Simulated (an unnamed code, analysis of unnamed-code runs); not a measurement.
# A hop of H in SrAl2S4 (Cccm), charge +1, part 2 of 2

Aim: the barrier of one jump in SrAl2S4 (Cccm) at charge +1: H turning about S. The model is a cell of 56 host atoms with 1 H put in; H is the atom that moves.

unnamed code; plane-wave PAW DFT, PBEsol; nudged elastic band between two relaxed defect structures at fixed charge in a uniform background.

So far, barrier forward (eV): step 4 (nudged elastic band, charge +1, PBEsol) 0.287; step 6 (barrier from single points, PBEsol, denser k-mesh) 0.285; step 8 (barrier from single points, HSE06) 0.340.

## (9) Band with another choice: the final atoms in another order

This step: plane-wave PAW DFT, PBEsol; nudged elastic band between two relaxed defect structures at fixed charge in a uniform background.

Input file qp1.try0/input.yaml:

```yaml
crystal:
  lattice:
    - [0.0, 10.36681709, 10.41477452]
    - [5.91708563, 0.0, 10.41477452]
    - [5.91708563, 10.36681709, 0.0]
  atoms:
    - { symbol: Sr, position: [0.37368784, 0.87996058, 0.1228171] }
    - { symbol: Sr, position: [0.37231029, 0.88956187, 0.63341466] }
    - { symbol: Sr, position: [0.87496949, 0.3752174, 0.12593992] }
    - { symbol: Sr, position: [0.87377867, 0.37813517, 0.62787195] }
    - { symbol: Sr, position: [0.12026326, 0.62785511, 0.37896667] }
    - { symbol: Sr, position: [0.0981249, 0.63764572, 0.90600461] }
    - { symbol: Sr, position: [0.62527599, 0.12543279, 0.37657823] }
    - { symbol: Sr, position: [0.62098849, 0.12801753, 0.87694882] }
    - { symbol: Al, position: [0.11686729, 0.88305415, 0.11939112] }
    - { symbol: Al, position: [0.10501991, 0.89205078, 0.62343263] }
    - { symbol: Al, position: [0.61932235, 0.37990999, 0.11769183] }
    - { symbol: Al, position: [0.62288447, 0.38257729, 0.61791282] }
    - { symbol: Al, position: [0.38496315, 0.61879705, 0.36363094] }
    - { symbol: Al, position: [0.37960151, 0.6220317, 0.87944944] }
    - { symbol: Al, position: [0.88074682, 0.12027493, 0.38000013] }
    - { symbol: Al, position: [0.87943531, 0.12018728, 0.88286778] }
    - { symbol: Al, position: [0.36763518, 0.13371541, 0.37124547] }
    - { symbol: Al, position: [0.36789055, 0.13567271, 0.87042659] }
    - { symbol: Al, position: [0.86661594, 0.63127065, 0.3747379] }
    - { symbol: Al, position: [0.86740616, 0.63264277, 0.87182526] }
    - { symbol: Al, position: [0.12702554, 0.37038162, 0.13726492] }
    - { symbol: Al, position: [0.12937119, 0.37430453, 0.63399103] }
    - { symbol: Al, position: [0.62405748, 0.87349222, 0.13597778] }
    - { symbol: Al, position: [0.62987224, 0.87329822, 0.63436126] }
    - { symbol: S, position: [0.32108029, 0.67772761, 0.09142837] }
    - { symbol: S, position: [0.34192429, 0.68678755, 0.56628665] }
    - { symbol: S, position: [0.82251792, 0.1773914, 0.09237274] }
    - { symbol: S, position: [0.82468294, 0.17570028, 0.59118783] }
    - { symbol: S, position: [0.17511815, 0.82637827, 0.40961377] }
    - { symbol: S, position: [0.17488477, 0.82627781, 0.9067581] }
    - { symbol: S, position: [0.6755843, 0.32719048, 0.40948932] }
    - { symbol: S, position: [0.67556686, 0.32272059, 0.90831454] }
    - { symbol: S, position: [0.34033133, 0.16175486, 0.07550066] }
    - { symbol: S, position: [0.34132311, 0.16416071, 0.57429356] }
    - { symbol: S, position: [0.83212337, 0.66090207, 0.08214886] }
    - { symbol: S, position: [0.83918165, 0.6613184, 0.57829341] }
    - { symbol: S, position: [0.15659787, 0.34500254, 0.43031604] }
    - { symbol: S, position: [0.15471121, 0.34540519, 0.93186972] }
    - { symbol: S, position: [0.65792303, 0.84385777, 0.42990231] }
    - { symbol: S, position: [0.65694723, 0.84384938, 0.92862151] }
    - { symbol: S, position: [0.41145449, 0.9218806, 0.33859308] }
    - { symbol: S, position: [0.41580654, 0.92229392, 0.8355364] }
    - { symbol: S, position: [0.91405475, 0.41900209, 0.33779363] }
    - { symbol: S, position: [0.91776209, 0.41893704, 0.83370325] }
    - { symbol: S, position: [0.08189712, 0.08346423, 0.16672157] }
    - { symbol: S, position: [0.08195517, 0.08188071, 0.66903465] }
    - { symbol: S, position: [0.58465246, 0.58318781, 0.15735337] }
    - { symbol: S, position: [0.58168266, 0.58588376, 0.66868937] }
    - { symbol: S, position: [0.08062588, 0.58260101, 0.17383211] }
    - { symbol: S, position: [0.08197913, 0.58617586, 0.6735311] }
    - { symbol: S, position: [0.58141072, 0.08356495, 0.16922269] }
    - { symbol: S, position: [0.58143242, 0.08664411, 0.66912159] }
    - { symbol: S, position: [0.41643342, 0.41859539, 0.33299432] }
    - { symbol: S, position: [0.41152188, 0.42741974, 0.82211619] }
    - { symbol: S, position: [0.9160097, 0.91959366, 0.33316276] }
    - { symbol: S, position: [0.91561606, 0.91722449, 0.83660799] }
    - { symbol: H, position: [0.35494627, 0.57725698, 0.64233436] }
total_charge: 1
basis:
  ecutwfc: 420
  xc_grid: 2
hamiltonian:
  xc: pbesol
kpoints:
  mp_grid: { grid: [1, 1, 1], shift: [0.25, 0.25, 0.25] }
scf:
  occupations: { method: fixed }
  max_iter: 120
output:
  forces: true
neb:
  images: 5
  f_tol: 0.04
  climbing: true
  initial_path: idpp
  max_iterations: 30
  order_check: false
  final_atoms:
    - { symbol: H, position: [0.21366925, 0.78304188, 0.64729065] }
    - { symbol: S, position: [0.91035945, 0.9276728, 0.82870257] }
[... 3 atom lines left out ...]
    - { symbol: S, position: [0.58180248, 0.08485711, 0.67061555] }
[... 3 atom lines left out ...]
    - { symbol: S, position: [0.58548203, 0.58031672, 0.66971968] }
[... 2 atom lines left out ...]
    - { symbol: S, position: [0.08433475, 0.08199475, 0.1632767] }
[... 12 atom lines left out ...]
    - { symbol: S, position: [0.67246121, 0.32816567, 0.91236089] }
[... 2 atom lines left out ...]
    - { symbol: S, position: [0.17786827, 0.82270092, 0.40524568] }
    - { symbol: S, position: [0.83578015, 0.16461106, 0.58497186] }
[... 10 atom lines left out ...]
    - { symbol: Al, position: [0.36656618, 0.13202135, 0.37293692] }
[... 4 atom lines left out ...]
    - { symbol: Al, position: [0.61642105, 0.38363541, 0.62604109] }
[... 3 atom lines left out ...]
    - { symbol: Sr, position: [0.61217263, 0.13049601, 0.89108984] }
[... 5 atom lines left out ...]
    - { symbol: Sr, position: [0.37668512, 0.87719924, 0.62433791] }
    - { symbol: Sr, position: [0.37763032, 0.87490865, 0.12161119] }
```

Launch:

```sh
$ dft run input.yaml --threads 4 --pin off --max-ram 7536MiB --backend cpu --events-out ev --progress --plain --runs-dir out
```

It took 0.03 s on 4 threads of Arm Neoverse V1, shared host; peak memory 0.032 GiB.

The input was rejected at the start.

The program's message: “Error: 48 input errors — fix all and re-run”

The fault put into the input: the final atoms in another order.

What was changed: the final atoms in another order.

Cause: the final atoms must stand in the order of the first structure, atom for atom. Fix: write both ends from one list.

## (10) Summary of results

```json
{
  "barrier forward": "0.29 eV (in doubt, see below)",
  "barrier backward": "0.35 eV",
  "end less start": "-0.07 eV",
  "hop length": "2.00 Å",
  "band iterations, as the log counts them": "11",
  "barrier from single points, PBEsol, denser k-mesh": "0.28 eV (in doubt, see below)",
  "barrier from single points, HSE06": "0.34 eV (in doubt, see below)"
}
```

What this shows: The top of the band lies 0.29 eV above the start and 0.35 eV above the end. The path has 2 maxima, and only the highest was climbed; it lies 0.27 eV above the dip at image 2. For hydrogen, zero-point energy and tunnelling change the rate much, so no rate follows from this barrier alone. Across functionals on this path (PBEsol 0.287 and HSE06 0.340 eV) the forward values spread by 0.053 eV. The order of the top as a saddle was not checked for all atoms, so a bent path could be lower. No image-charge correction is applied; it largely cancels along a path if the charge stays localised alike. Limits: one k-point off the zone centre stands for the whole zone.

[Logs are printed without paths, hosts, clocks, repeated set-up lines and the standing remarks that a program may print on its own settings, such as how far it seeks lower states.]

[Hosts, paths, dates, database ids (printed as entryN), source tags and the programs' standing remarks are cut or masked in the printed files.]
